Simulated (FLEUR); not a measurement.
# HoN: parallel and opposed starts, part 3 of 3

A self-consistent run ends on one state, which hangs on the start. Several orders of HoN are started in FLEUR and their energies compared.

FLEUR MaX-R8.1; PBE with U = 6.7 eV, J = 0.7 eV on Ho f; all-electron FLAPW, Dirac cores, scalar-relativistic bands.

So far, largest spin moment in the muffin-tin sphere (μB): step 2 (start 1: ferro +) 4.01; step 3 (run 2 (antiferro q=(0,1/2,1/2) +-)) 4.00; step 4 (order 3, typed as antiferro q=(0,0,1/2) +-) 4.01.

## Step 6: Spin–orbit coupling, moments along [001]

Level of this step: PBE with U = 6.7 eV, J = 0.7 eV on Ho f; all-electron FLAPW, Dirac cores, scalar-relativistic bands with spin-orbit coupling (FLEUR).

Spin–orbit coupling ties the spins to the lattice and lets orbital moments form.

A new self-consistent run of the start ferro +, with the moments along z. Here n_mmp_mat seeds f states of whole m by Hund's three rules. The k list default-1 (kpts.xml, not shown) is a Γ-centred 8×8×8 mesh.

Input file inp.xml:

```
<?xml version="1.0" encoding="UTF-8" standalone="no"?>
<fleurInput fleurInputVersion="0.39">
   <comment>
      HoN
   </comment>
   <calculationSetup>
      <cutoffs Kmax="3.7" Gmax="11.1" GmaxXC="11.1" numbands="66"/>
      <scfLoop itmax="130" minDistance="0.0001" maxIterBroyd="15" imix="Anderson" alpha="0.05" precondParam="0.0" spinf="2.0" sdNocoIR="T"/>
      <coreElectrons ctail="T" frcor="F" kcrel="0" coretail_lmax="0"/>
      <xcFunctional name="pbe" relativisticCorrections="F"/>
      <magnetism jspins="2"/>
      <soc l_soc="T" theta="0.0" phi="0.0" spav="F"/>
      <expertModes spex="0" secvar="F"/>
      <geometryOptimization l_f="F" forcealpha="1.0" forcemix="BFGS" epsdisp="0.00001" epsforce="0.00001"/>
      <ldaU l_linMix="F" mixParam="0.05" spinf="1.0"/>
   </calculationSetup>
   <cell>
      <bzIntegration valenceElectrons="26.0" mode="hist" fermiSmearingEnergy="0.00110248">
         <kPointListSelection listName="default-1"/>
         <xi:include xmlns:xi="http://www.w3.org/2001/XInclude" href="kpts.xml"> </xi:include>
      </bzIntegration>
      <xi:include xmlns:xi="http://www.w3.org/2001/XInclude" href="sym.xml"> </xi:include>
      <bulkLattice scale="1.0">
         <bravaisMatrix>
            <row-1>    0.0000000000000000     4.6014831134009997     4.6014831134009997</row-1>
            <row-2>    4.6014831134009997     0.0000000000000000     4.6014831134009997</row-2>
            <row-3>    4.6014831134009997     4.6014831134009997     0.0000000000000000</row-3>
         </bravaisMatrix>
      </bulkLattice>
   </cell>
   <atomSpecies>
      <species name="Holmium (H4.000" element="Ho" atomicNumber="67">
         <mtSphere radius="2.8" gridPoints="925" logIncrement="0.014"/>
         <atomicCutoffs lmax="10" lnonsphr="8"/>
         <electronConfig flipSpins="F">
            <coreConfig>(1s1/2) (2s1/2) (2p1/2) (2p3/2) (3s1/2) (3p1/2) (3p3/2) (4s1/2) (3d3/2) (3d5/2) (4p1/2) (4p3/2) (4d3/2) (4d5/2)</coreConfig>
            <valenceConfig>(5s1/2) (5p1/2) (5p3/2) (6s1/2) (4f5/2) (4f7/2)</valenceConfig>
            <stateOccupation state="(4f5/2)" spinUp="3.0" spinDown="1.7142857142857"/>
            <stateOccupation state="(4f7/2)" spinUp="4.0" spinDown="2.2857142857143"/>
         </electronConfig>
         <energyParameters s="6" p="6" d="5" f="4"/>
         <ldaU l="3" U="6.7" J="0.7" l_amf="F"/>
         <lo type="SCLO" l="0" n="5" eDeriv="0"/>
         <lo type="SCLO" l="1" n="5" eDeriv="0"/>
      </species>
      <species name="Nitrogen (N)" element="N" atomicNumber="7">
         <mtSphere radius="1.62" gridPoints="537" logIncrement="0.02"/>
         <atomicCutoffs lmax="6" lnonsphr="4"/>
         <electronConfig flipSpins="F">
            <coreConfig>(1s1/2)</coreConfig>
            <valenceConfig>(2s1/2) (2p1/2) (2p3/2)</valenceConfig>
            <stateOccupation state="(2p1/2)" spinUp="0.500000" spinDown="0.500000"/>
            <stateOccupation state="(2p3/2)" spinUp="1.000000" spinDown="1.000000"/>
         </electronConfig>
         <energyParameters s="2" p="2" d="3" f="4"/>
      </species>
   </atomSpecies>
   <atomGroups>
      <atomGroup species="Holmium (H4.000">
         <relPos label="                   1">.0000000000 .0000000000 .0000000000</relPos>
         <force calculate="T" relaxXYZ="TTT"/>
      </atomGroup>
      <atomGroup species="Nitrogen (N)">
         <relPos label="                   2">1.000/2.000 1.000/2.000 1.000/2.000</relPos>
         <force calculate="T" relaxXYZ="TTT"/>
      </atomGroup>
   </atomGroups>
   <output dos="F" band="F" slice="F">
      <bandDOS minEnergy="-.5*Htr" maxEnergy="0.5*Htr" sigma="0.015" storeEVData="T"/>
      <plotting iplot="0" polar="F">
         <plot TwoD="T" vec1="  1.0  0.0  0.0" vec2="  0.0  1.0  0.0" vec3="  0.0  0.0  1.0" zero="  0.0  0.0  0.0" file="plot"/>
      </plotting>
      <moessbauerParams electricFieldGradient="F" isomerShift="F" coreHyperfine="F" valenceHyperfine="F"/>
   </output>
</fleurInput>
```

Input file crystal.txt:

```
HoN
&input film=F cartesian=F /
0.00000000000  2.43500000000  2.43500000000
2.43500000000  0.00000000000  2.43500000000
2.43500000000  2.43500000000  0.00000000000
1.8897261246
1.0 1.0 1.0

2
67 0.00000000000  0.00000000000  0.00000000000 : 4.000
7 0.50000000000  0.50000000000  0.50000000000

&soc 0.0000000 0.0000000 /
&kpt div1=8 div2=8 div3=8 gamma=T /
```

Launch:

```sh
> OMP_NUM_THREADS=1 inpgen -f crystal.txt > inpgen.log  # inp.xml is then edited as shown
> OMP_NUM_THREADS=1 mpirun -n 4 fleur_MPI > fleur.log
```

Output:

```text
[banner, memory and clock lines left out]
Welcome to FLEUR        (www.flapw.de)
      MaX-Release 8.1          (www.max-centre.eu)

 ========== k-point set info ==========
 Selected k-point list: default-1
 k-point list type: mesh
 0 x 0 x 0
 Number of k points: 80

 [... set-up left out ...]
 Iteration:     1   Distance:      57.45640262 me/bohr^3
 Iteration:     2   Distance:      40.32292999 me/bohr^3
 Iteration:     3   Distance:      34.70781317 me/bohr^3
 Iteration:     4   Distance:      30.97796811 me/bohr^3
 Iteration:     5   Distance:      17.60452845 me/bohr^3
 Iteration:     6   Distance:       5.33948070 me/bohr^3
 Iteration:     7   Distance:       3.29469783 me/bohr^3
 Iteration:     8   Distance:       1.92347045 me/bohr^3
 Iteration:     9   Distance:       0.99631224 me/bohr^3
 Iteration:    10   Distance:       0.27224464 me/bohr^3
[... 19 iterations left out ...]
 Iteration:    30   Distance:       0.00029870 me/bohr^3
 Iteration:    31   Distance:       0.00026569 me/bohr^3
 Iteration:    32   Distance:       0.00023163 me/bohr^3
 Iteration:    33   Distance:       0.00023162 me/bohr^3
 Iteration:    34   Distance:       0.00023354 me/bohr^3
 Iteration:    35   Distance:       0.00023771 me/bohr^3
 Iteration:    36   Distance:       0.00023121 me/bohr^3
 Iteration:    37   Distance:       0.00014069 me/bohr^3
 Iteration:    38   Distance:       0.00010871 me/bohr^3
 Iteration:    39   Distance:       0.00004388 me/bohr^3

 ********************************************************************
 Run finished successfully
 Stop message:
   all done
 ********************************************************************

--- out.xml (last complete iteration) ---
<iteration numberForCurrentRun="   39" overallNumber="   39">
         [... left out ...]
         <bandgap value="0.0513028830" units="eV"/>
         <sumValenceSingleParticleEnergies value="-2.7031714954" units="Htr"/>
         <FermiEnergy value="0.3525395154" units="Htr"/>
         [... left out ...]
         <magneticMomentsInMTSpheres units="muBohr">
            <globalMagMoment atomType="1" vec="0.00000   0.00000   3.99636"/>
            <globalMagMoment atomType="2" vec="0.00000   0.00000  -0.03270"/>
         </magneticMomentsInMTSpheres>
         <orbitalMomentsInMTSpheres units="muBohr">
            <globalMagMoment atomType="1" vec="0.00000   0.00000   5.93272"/>
            <globalMagMoment atomType="2" vec="0.00000   0.00000  -0.00015"/>
         </orbitalMomentsInMTSpheres>
         [... left out ...]
         <totalEnergy value="   -12683.4736576758" units="Htr">
            <sumOfEigenvalues value="    -7773.4683388375">
               <coreElectrons value="-7770.7651673421"/>
               <valenceElectrons value="-2.7031714954"/>
            </sumOfEigenvalues>
         [... left out ...]
            <freeEnergy value="-12683.4736643806"/>
            <extrapolationTo0K value="-12683.4736610282"/>
         </totalEnergy>
         [... left out ...]
         <ldaUDensityMatrixConvergence>
            <distance spin="1" distance="0.000000"/>
            <distance spin="2" distance="0.000003"/>
         </ldaUDensityMatrixConvergence>
         <densityConvergence units="me/bohr^3">
            <chargeDensity spin="1" distance="0.0000285504"/>
            <chargeDensity spin="2" distance="0.0000265055"/>
            <overallChargeDensity distance="0.0000438830"/>
            <spinDensity distance="0.0000333109"/>
         </densityConvergence>
      </iteration>
```

Elapsed: 89 s, on 4 MPI ranks of Arm Neoverse V1, shared host; peak memory 0.31 GiB.

Read from the output:

```yaml
free_energy: -345134.9008 eV
program_s_band_gap_on_this_mesh_in_a_metal_only_a_level_spacing: 0.05130 eV
magnetization: 3.987 μB
final_state: ferromagnetic
largest_moment: 3.996 μB
orbital_moment_along_the_spin: 5.933 μB
```

Orbital moment in the sphere, along the spin axis by atom:

```csv
atom,"orbital moment in the sphere, along the spin axis (μB)"
Ho1,5.93
N2,0.00
```

## Step 7: Results

```
lowest state found                                                          : ferromagnetic (typed ferro +)
largest site spin moment                                                    : 4.01 μB
next finished state                                                         : antiferromagnetic, 0.133 meV a seeded atom higher
orbital moment on the atom of largest spin, along its spin (spin–orbit run) : 5.93 μB
spin plus orbital moment                                                    : Ho 9.93 μB
```

What this shows: The lowest state found is ferromagnetic, reached from the start ferro +, with moments up to 4.01 μB. The two lowest states lie so close that the mesh, the functional or spin–orbit coupling could swap them. The orbital moment is parallel to the spin, as Hund's third rule has it for a shell over half filled. The f shell was seeded by Hund's rules, so the run need not end in the lowest state; crystal-field states that mix several m can carry less. This is the lowest of 3 finished starts, no proof of the ground state. Open f shells have many stationary orbital fillings, so the state need not be the lowest, and spin-only moments miss the orbital part.

[Logs and program files are shortened in this print: banners, set-up blocks, solver, clock and traceback lines can be left out without a mark of their own.]

[Logs are printed without paths, hosts, clocks, repeated set-up lines and the standing remarks that a program may print on its own settings, such as how far it seeks lower states.]

[Hosts, paths, dates, database ids (printed as entryN), source tags and the programs' standing remarks are cut or masked in the printed files.]

[Where a cell is said to come from a database of computed structures, the database is the Materials Project.]
